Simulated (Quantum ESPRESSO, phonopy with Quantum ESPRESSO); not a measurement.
# Grüneisen parameters and expansion of Be2C (Fm-3m), part 7 of 8

Aim: how the vibrations of Be2C shift with volume, and the expansion that follows.

Experimental results on record:
- heat capacity C_P per formula unit 43.3 J/mol/K near room temperature (given in “High-Throughput Prediction of Finite-Temperature Properties using the Quasi-Harmonic Approximation”, 2016, arXiv:1603.06924)

Quantum ESPRESSO 7.5; DFT PBE, scalar-relativistic, plane waves, SSSP efficiency pseudopotentials.

So far. Step 16 (Phonons, V/V0 0.985): No mode is imaginary beyond numerical noise along the path. The highest zone-centre mode (no LO–TO term) moved by +1.8 % for a volume change of -1.5 %. Step 16 (Phonons, V/V0 0.985): The time given is that of the 2 pw.x runs on displaced cells behind this step.

The database entry behind the starting cell differs from later determinations by our own check (0.1 to 0.3 % short, probably kX units), so it need not match the best structure at ambient conditions.

**17. Ground state at this cell, V/V0 1.03**

A tight ground state at this cell gives the energy of this member; its pressure is the stress at this cutoff, which can carry an offset from the finite basis.

This step: DFT PBE, scalar-relativistic, plane waves, SSSP efficiency pseudopotentials (Quantum ESPRESSO 7.5).

System of this step: Be2C. The structure is cubic, space group Fm-3m (No. 225). The conventional cell has a = 4.375 Å, b = 4.375 Å, c = 4.375 Å, α = 90.00°, β = 90.00°, γ = 90.00°. Be has 4 C at 1.89 Å nearest. Nearest to C lie 8 Be at 1.89 Å. Farther neighbours are not listed.

Input file scf.in:

```
&CONTROL
  calculation = 'scf'
  prefix      = 'x'
  outdir      = './tmp'
  pseudo_dir  = './pseudo'
  tprnfor     = .true.
  tstress     = .true.
/
&SYSTEM
  ibrav       = 0
  nat         = 3
  ntyp        = 2
  ecutwfc     = 60.0
  ecutrho     = 480.0
  occupations = 'fixed'
  nbnd        = 8
/
&ELECTRONS
  conv_thr         = 1.0d-12
  mixing_beta      = 0.7
  electron_maxstep = 100
/
ATOMIC_SPECIES
 Be      9.0122  Be.upf
 C      12.0110  C.upf
CELL_PARAMETERS angstrom
     0.000000000    2.187535969    2.187535969
     2.187535969    0.000000000    2.187535969
     2.187535969    2.187535969    0.000000000
ATOMIC_POSITIONS crystal
 Be     0.250000000   0.250000000   0.250000000
 Be     0.750000000   0.750000000   0.750000000
 C      0.000000000   0.000000000   0.000000000
K_POINTS automatic
 12 12 12 0 0 0
```

The run is started by

```console
$ OMP_NUM_THREADS=1 mpirun -n 8 pw.x -nk 8 -in scf.in > scf.out
```

The program printed:

```text
[banner, memory and clock lines left out]
Program PWSCF v.7.5

     file C.upf: wavefunction(s)  2S 2P renormalized
     Message from routine setup:
     using ibrav=0 with symmetry is DISCOURAGED, use correct ibrav instead

     G-vector sticks info

     bravais-lattice index     =            0
     lattice parameter (alat)  =       5.8461  a.u.
     unit-cell volume          =     141.2837 (a.u.)^3
     number of atoms/cell      =            3
     number of atomic types    =            2
[...]
atom    3 type  2   force =     0.00000000   -0.00000000   -0.00000000

     Total force =     0.000000     Total SCF correction =     0.000000

     Computing stress (Cartesian axis) and pressure

          total   stress  (Ry/bohr**3)                   (kbar)     P=      -56.78
  -0.00038599  -0.00000000   0.00000000          -56.78       -0.00        0.00
  -0.00000000  -0.00038599   0.00000000           -0.00      -56.78        0.00
   0.00000000   0.00000000  -0.00038599            0.00        0.00      -56.78

     XML data file, charge density, pseudopotentials, collected wavefunctions
[key lines of the parts left out:]
!    total energy              =     -74.98745005 Ry
convergence has been achieved in  20 iterations
```

Elapsed: 6.3 s, on 8 MPI ranks of Arm Neoverse V1, shared host.

The run ends at a pressure of -5.68 GPa.

**18. Zone-centre response**

In a polar crystal the Born charges and ε∞ give the long-range dipole term that a finite supercell misses. They are those of this k-mesh and were not tested on a denser one; where the gap is small they converge slowly, and the LO modes with them.

Input file ph.in:

```
phonons
&INPUTPH
  prefix = 'x'
  outdir = './tmp'
  fildyn = 'x.dyn'
  tr2_ph = 1.0d-18
  epsil  = .true.
/
0.000000000 0.000000000 0.000000000
```

scf.in is that of step 17.

The run is started by

```console
$ OMP_NUM_THREADS=1 mpirun -n 8 ph.x -nk 8 -in ph.in > ph.out
```

The program printed:

```text
[banner, memory and clock lines left out]
Program PHONON v.7.5

     ./tmp/x.save/

     file C.upf: wavefunction(s)  2S 2P renormalized

     IMPORTANT: XC functional enforced from input :
     Exchange-correlation= PBE
                           (   1   4   3   4   0   0   0)
     Any further DFT definition will be discarded
     Please, verify this is what you really want

     G-vector sticks info

     Check: negative core charge=   -0.000002
     Reading collected, re-writing distributed wavefunctions in ./tmp/

     Number and degeneracy of irreps per q-point
[...]
freq (    1) =      -0.371606 [THz] =     -12.395431 [cm-1]
     freq (    2) =      -0.371606 [THz] =     -12.395431 [cm-1]
     freq (    3) =      -0.371606 [THz] =     -12.395431 [cm-1]
[...]
freq (    8) =      20.163924 [THz] =     672.596117 [cm-1]
     freq (    9) =      20.163924 [THz] =     672.596117 [cm-1]
 **************************************************************************

     Mode symmetry, O_h (m-3m)  point group:

     freq (   1-   3) =        -12.4  [cm-1]   --> T_1u G_15  G_4- I
     freq (   4-   6) =        601.4  [cm-1]   --> T_1u G_15  G_4- I
     freq (   7-   9) =        672.6  [cm-1]   --> T_2g G_25' G_5+ R
```

The job ended after 78 s (8 MPI ranks).

The Born charges sum to zero within 6.6e-4 e; the rest is removed before use. Acoustic frequencies in this log differ from zero by the error of the sum rule, which ph.x does not impose.

**19. Forces on a displaced cell**

One atom (for the harmonic constants) or a pair of atoms (for the cubic ones) is moved by a few hundredths of an ångström; the forces on all atoms give a column of force constants. The threshold is tight because the forces are small.

System of this step: Be2C. It takes space group Cm (No. 8, monoclinic). The conventional cell has a = 10.717 Å, b = 6.187 Å, c = 6.187 Å, α = 90.00°, β = 125.26°, γ = 90.00°. Nearest to Be lie 4 C at 1.88 to 1.91 Å. Nearest to Be lie 4 C at 1.89 Å. Be has 4 C at 1.89 Å nearest. Nearest to Be lie 4 C at 1.89 Å. Farther neighbours are not listed.

Input file disp-00001.in:

```
&CONTROL
  calculation = 'scf'
  prefix      = 'x'
  outdir      = './tmp'
  pseudo_dir  = './pseudo'
  tprnfor     = .true.
  disk_io     = 'none'
/
&SYSTEM
  ibrav       = 0
  nat         = 24
  ntyp        = 2
  ecutwfc     = 60.0
  ecutrho     = 480.0
  occupations = 'fixed'
  nbnd        = 50
/
&ELECTRONS
  conv_thr         = 1.0d-11
  mixing_beta      = 0.7
  electron_maxstep = 100
/
ATOMIC_SPECIES
 Be      9.0122  Be.upf
 C      12.0110  C.upf
CELL_PARAMETERS angstrom
     0.000000000    4.375071939    4.375071939
     4.375071939    0.000000000    4.375071939
     4.375071939    4.375071939    0.000000000
ATOMIC_POSITIONS crystal
 Be     0.128232435   0.125000000   0.125000000
 Be     0.625000000   0.125000000   0.125000000
 Be     0.125000000   0.625000000   0.125000000
 Be     0.625000000   0.625000000   0.125000000
 Be     0.125000000   0.125000000   0.625000000
 Be     0.625000000   0.125000000   0.625000000
 Be     0.125000000   0.625000000   0.625000000
 Be     0.625000000   0.625000000   0.625000000
 Be     0.375000000   0.375000000   0.375000000
 Be     0.875000000   0.375000000   0.375000000
 Be     0.375000000   0.875000000   0.375000000
 Be     0.875000000   0.875000000   0.375000000
 Be     0.375000000   0.375000000   0.875000000
 Be     0.875000000   0.375000000   0.875000000
 Be     0.375000000   0.875000000   0.875000000
 Be     0.875000000   0.875000000   0.875000000
 C      0.000000000   0.000000000   0.000000000
 C      0.500000000   0.000000000   0.000000000
 C      0.000000000   0.500000000   0.000000000
 C      0.500000000   0.500000000   0.000000000
 C      0.000000000   0.000000000   0.500000000
 C      0.500000000   0.000000000   0.500000000
 C      0.000000000   0.500000000   0.500000000
 C      0.500000000   0.500000000   0.500000000
K_POINTS automatic
 4 4 4 0 0 0
```

The run is started by

```console
$ OMP_NUM_THREADS=1 mpirun -n 4 pw.x -nk 4 -in disp-00001.in > disp-00001.out
```

The program printed:

```text
[banner, memory and clock lines left out]
Program PWSCF v.7.5

     file C.upf: wavefunction(s)  2S 2P renormalized
     Message from routine setup:
     using ibrav=0 with symmetry is DISCOURAGED, use correct ibrav instead

     G-vector sticks info

     bravais-lattice index     =            0
     lattice parameter (alat)  =      11.6923  a.u.
     unit-cell volume          =    1130.2700 (a.u.)^3
     number of atoms/cell      =           24
     number of atomic types    =            2
[...]
atom    1 type  1   force =     0.00016148   -0.00660952   -0.00660952
     atom    2 type  1   force =    -0.00000538    0.00103583    0.00103583
     atom    3 type  1   force =     0.00054492   -0.00046462    0.00049019
[...]
atom   23 type  2   force =    -0.00001209   -0.00002214   -0.00002214
     atom   24 type  2   force =     0.00001320   -0.00002262   -0.00002262

     Total force =     0.010738     Total SCF correction =     0.000001
     Message from routine punch:
     Nothing written, as per user request (disk_io='none')
[key lines of the parts left out:]
!    total energy              =    -599.89912044 Ry
convergence has been achieved in  14 iterations
```

It took 2.3 min on 4 MPI ranks.

**20. Lattice dynamics at this volume, V/V0 1.03**

This step: DFT PBE, scalar-relativistic, plane waves, SSSP efficiency pseudopotentials (phonopy with Quantum ESPRESSO 4.10.0 / 7.5).

Wall time 2.3 min (8 threads); 18 min of CPU time.

No mode is imaginary beyond numerical noise along the path. The highest zone-centre mode (no LO–TO term) moved by -3.5 % for a volume change of +3.0 %.

The time given is that of the 2 pw.x runs on displaced cells behind this step.

**21. Self-consistent run, V/V0 0.97**

A tight ground state at this cell gives the energy of this member; its pressure is the stress at this cutoff, which can carry an offset from the finite basis.

This step: DFT PBE, scalar-relativistic, plane waves, SSSP efficiency pseudopotentials (Quantum ESPRESSO 7.5).

System of this step: Be2C. Symmetry: Fm-3m, No. 225, cubic system. The conventional cell has a = 4.288 Å, b = 4.288 Å, c = 4.288 Å, α = 90.00°, β = 90.00°, γ = 90.00°. Be has 4 C at 1.86 Å nearest. C has 8 Be at 1.86 Å nearest. Farther neighbours are not listed.

scf.in: that of step 18 with these lines changed.

```diff
@@ -26,5 +26,5 @@
 CELL_PARAMETERS angstrom
-     0.000000000    2.187535969    2.187535969
-     2.187535969    0.000000000    2.187535969
-     2.187535969    2.187535969    0.000000000
+     0.000000000    2.144206983    2.144206983
+     2.144206983    0.000000000    2.144206983
+     2.144206983    2.144206983    0.000000000
 ATOMIC_POSITIONS crystal
```

The run is started by

```console
$ OMP_NUM_THREADS=1 mpirun -n 8 pw.x -nk 8 -in scf.in > scf.out
```

The program printed:

```text
[banner, memory and clock lines left out]
Program PWSCF v.7.5

     file C.upf: wavefunction(s)  2S 2P renormalized
     Message from routine setup:
     using ibrav=0 with symmetry is DISCOURAGED, use correct ibrav instead

     G-vector sticks info

     bravais-lattice index     =            0
     lattice parameter (alat)  =       5.7303  a.u.
     unit-cell volume          =     133.0536 (a.u.)^3
     number of atoms/cell      =            3
     number of atomic types    =            2
[...]
atom    3 type  2   force =     0.00000000    0.00000000    0.00000000

     Total force =     0.000000     Total SCF correction =     0.000000

     Computing stress (Cartesian axis) and pressure

          total   stress  (Ry/bohr**3)                   (kbar)     P=       65.04
   0.00044211  -0.00000000  -0.00000000           65.04       -0.00       -0.00
  -0.00000000   0.00044211  -0.00000000           -0.00       65.04       -0.00
  -0.00000000  -0.00000000   0.00044211           -0.00       -0.00       65.04

     XML data file, charge density, pseudopotentials, collected wavefunctions
[key lines of the parts left out:]
!    total energy              =     -74.98730917 Ry
convergence has been achieved in  20 iterations
```

It took 5 s on 8 MPI ranks; 40 s of CPU time.

The run ends at a pressure of 6.50 GPa.

**22. Zone-centre response**

In a polar crystal the Born charges and ε∞ give the long-range dipole term that a finite supercell misses. They are those of this k-mesh and were not tested on a denser one; where the gap is small they converge slowly, and the LO modes with them.

ph.in is that of step 18.

scf.in is that of step 21.

The run is started by

```console
$ OMP_NUM_THREADS=1 mpirun -n 8 ph.x -nk 8 -in ph.in > ph.out
```

The program printed:

```text
[banner, memory and clock lines left out]
Program PHONON v.7.5

     ./tmp/x.save/

     file C.upf: wavefunction(s)  2S 2P renormalized

     IMPORTANT: XC functional enforced from input :
     Exchange-correlation= PBE
                           (   1   4   3   4   0   0   0)
     Any further DFT definition will be discarded
     Please, verify this is what you really want

     G-vector sticks info

     Check: negative core charge=   -0.000002
     Reading collected, re-writing distributed wavefunctions in ./tmp/

     Number and degeneracy of irreps per q-point
[...]
freq (    1) =       0.681402 [THz] =      22.729124 [cm-1]
     freq (    2) =       0.681402 [THz] =      22.729124 [cm-1]
     freq (    3) =       0.681402 [THz] =      22.729124 [cm-1]
[...]
freq (    8) =      21.675561 [THz] =     723.018873 [cm-1]
     freq (    9) =      21.675561 [THz] =     723.018873 [cm-1]
 **************************************************************************

     Mode symmetry, O_h (m-3m)  point group:

     freq (   1-   3) =         22.7  [cm-1]   --> T_1u G_15  G_4- I
     freq (   4-   6) =        672.3  [cm-1]   --> T_1u G_15  G_4- I
     freq (   7-   9) =        723.0  [cm-1]   --> T_2g G_25' G_5+ R
```

Elapsed: 69 s, on 8 MPI ranks.

The Born charges sum to zero within 4.7e-4 e; the rest is removed before use. Acoustic frequencies in this log differ from zero by the error of the sum rule, which ph.x does not impose.

**23. Forces on a displaced cell**

One atom (for the harmonic constants) or a pair of atoms (for the cubic ones) is moved by a few hundredths of an ångström; the forces on all atoms give a column of force constants. The threshold is tight because the forces are small.

System of this step: Be2C. It takes space group Cm (No. 8, monoclinic). The conventional cell has a = 10.504 Å, b = 6.065 Å, c = 6.065 Å, α = 90.00°, β = 125.26°, γ = 90.00°. Nearest to Be lie 4 C at 1.84 to 1.87 Å. Nearest to Be lie 4 C at 1.86 Å. Be has 4 C at 1.86 Å nearest. Be has 4 C at 1.86 Å nearest. Farther neighbours are not listed.

disp-00001.in: that of step 19 with these lines changed.

```diff
@@ -26,7 +26,7 @@
 CELL_PARAMETERS angstrom
-     0.000000000    4.375071939    4.375071939
-     4.375071939    0.000000000    4.375071939
-     4.375071939    4.375071939    0.000000000
+     0.000000000    4.288413965    4.288413965
+     4.288413965    0.000000000    4.288413965
+     4.288413965    4.288413965    0.000000000
 ATOMIC_POSITIONS crystal
- Be     0.128232435   0.125000000   0.125000000
+ Be     0.128297754   0.125000000   0.125000000
  Be     0.625000000   0.125000000   0.125000000
```

The run is started by

```console
$ OMP_NUM_THREADS=1 mpirun -n 4 pw.x -nk 4 -in disp-00001.in > disp-00001.out
```

The program printed:

```text
[banner, memory and clock lines left out]
Program PWSCF v.7.5

     file C.upf: wavefunction(s)  2S 2P renormalized
     Message from routine setup:
     using ibrav=0 with symmetry is DISCOURAGED, use correct ibrav instead

     G-vector sticks info

     bravais-lattice index     =            0
     lattice parameter (alat)  =      11.4607  a.u.
     unit-cell volume          =    1064.4290 (a.u.)^3
     number of atoms/cell      =           24
     number of atomic types    =            2
[...]
atom    1 type  1   force =     0.00019797   -0.00765831   -0.00765831
     atom    2 type  1   force =    -0.00000122    0.00108256    0.00108256
     atom    3 type  1   force =     0.00056970   -0.00046845    0.00050825
[...]
atom   23 type  2   force =    -0.00001355   -0.00002504   -0.00002504
     atom   24 type  2   force =     0.00001524   -0.00002568   -0.00002568

     Total force =     0.012328     Total SCF correction =     0.000000
     Message from routine punch:
     Nothing written, as per user request (disk_io='none')
[key lines of the parts left out:]
!    total energy              =    -599.89797981 Ry
convergence has been achieved in  15 iterations
```

The job ended after 2.5 min (4 MPI ranks; 10 min of CPU time).

**24. Lattice dynamics at this volume, V/V0 0.97**

This step: DFT PBE, scalar-relativistic, plane waves, SSSP efficiency pseudopotentials (phonopy with Quantum ESPRESSO 4.10.0 / 7.5).

Wall time 2.5 min (8 threads); 18 min of CPU time.

Phonopy, LO-TO term from ph.x's tensors. Phonon branches along the path, in cm⁻¹:

```tsv
point	branch 1	branch 2	branch 3	branch 4	branch 5	branch 6	branch 7	branch 8	branch 9
Γ	0	0	0	672	672	723	723	723	957
halfway	311	311	567	601	620	620	758	758	966
X	423	423	439	619	619	762	762	797	980
halfway	424	432	461	610	642	761	764	785	964
U	425	462	516	583	693	754	756	765	923
jump to K	425	462	516	583	693	754	756	765	923
halfway	330	378	554	605	624	710	731	743	914
Γ	0	0	0	672	672	723	723	723	957
halfway	300	300	474	654	654	710	710	717	927
L	427	427	626	626	653	702	702	813	818
halfway	450	478	521	598	679	704	768	804	853
W	398	466	594	594	641	728	728	859	883
halfway	407	456	484	630	631	737	774	792	949
X	423	423	439	619	619	762	762	797	980
```

The phonon branches as a text plot (rows in cm⁻¹):

```
    960 |****************          *********                 ****
    919 |                **     ***         ***             *
    878 |                  *****               *       *****
    837 |                                       ********** **
    796 |          ******   **                   ******      ****
    755 |  ************************             *   *****  ******
    715 |**                **********************************
    674 |****   **       **      ************     *******
    633 |  **************     *******        *******     ********
    592 |     **       **** *****                 *********
    551 |     ****         ***  *            **     *  **  **
    510 |         *      *****                       **
    470 |          **  ****                 *       ***********
    429 |    *     ************* **             *****  **     ***
    388 |         *           ***          *   *         *****
    347 |       **              *            **
    306 |  ** **                 ****       *
    265 |    *                   **      **
    225 |                          **      *
    184 |  **                      **
    143 | *                          *  ***
    102 | *                          *  *
     61 |
     21 |*                            **
         Γ           X  U|K            Γ         L        W     X
```

No mode is imaginary beyond numerical noise along the path. The highest zone-centre mode (no LO–TO term) moved by +3.7 % for a volume change of -3.0 %.

The time given is that of the 2 pw.x runs on displaced cells behind this step.

**25. Ground state at this cell, V/V0 1.05**

A tight ground state at this cell gives the energy of this member; its pressure is the stress at this cutoff, which can carry an offset from the finite basis.

This step: DFT PBE, scalar-relativistic, plane waves, SSSP efficiency pseudopotentials (Quantum ESPRESSO 7.5).

System of this step: Be2C. Symmetry: Fm-3m, No. 225, cubic system. Conventional cell: a = 4.403 Å, b = 4.403 Å, c = 4.403 Å, α = 90.00°, β = 90.00°, γ = 90.00°. Be has 4 C at 1.91 Å nearest. Nearest to C lie 8 Be at 1.91 Å. Farther neighbours are not listed.

scf.in: that of step 22 with these lines changed.

```diff
@@ -26,5 +26,5 @@
 CELL_PARAMETERS angstrom
-     0.000000000    2.144206983    2.144206983
-     2.144206983    0.000000000    2.144206983
-     2.144206983    2.144206983    0.000000000
+     0.000000000    2.201604111    2.201604111
+     2.201604111    0.000000000    2.201604111
+     2.201604111    2.201604111    0.000000000
 ATOMIC_POSITIONS crystal
```

The run is started by

```console
$ OMP_NUM_THREADS=1 mpirun -n 8 pw.x -nk 8 -in scf.in > scf.out
```

The program printed:

```text
[banner, memory and clock lines left out]
Program PWSCF v.7.5

     file C.upf: wavefunction(s)  2S 2P renormalized
     Message from routine setup:
     using ibrav=0 with symmetry is DISCOURAGED, use correct ibrav instead

     G-vector sticks info

     bravais-lattice index     =            0
     lattice parameter (alat)  =       5.8837  a.u.
     unit-cell volume          =     144.0271 (a.u.)^3
     number of atoms/cell      =            3
     number of atomic types    =            2
[...]
atom    3 type  2   force =     0.00000000   -0.00000000   -0.00000000

     Total force =     0.000000     Total SCF correction =     0.000000

     Computing stress (Cartesian axis) and pressure

          total   stress  (Ry/bohr**3)                   (kbar)     P=      -90.60
  -0.00061590   0.00000000   0.00000000          -90.60        0.00        0.00
   0.00000000  -0.00061590   0.00000000            0.00      -90.60        0.00
   0.00000000   0.00000000  -0.00061590            0.00        0.00      -90.60

     XML data file, charge density, pseudopotentials, collected wavefunctions
[key lines of the parts left out:]
!    total energy              =     -74.98609193 Ry
convergence has been achieved in  19 iterations
```

The job ended after 6 s (8 MPI ranks; 48 s of CPU time).

The run ends at a pressure of -9.06 GPa.

(Part 7 of 8 ends here.)

[Logs are printed without paths, hosts, clocks, repeated set-up lines and the standing remarks that a program may print on its own settings, such as how far it seeks lower states.]

[Hosts, paths, dates, database ids (printed as entryN), source tags and the programs' standing remarks are cut or masked in the printed files.]

[A step with changed settings may run another functional than the one named; its input shows which.]

[Of the runs on displaced cells, only some may be shown.]
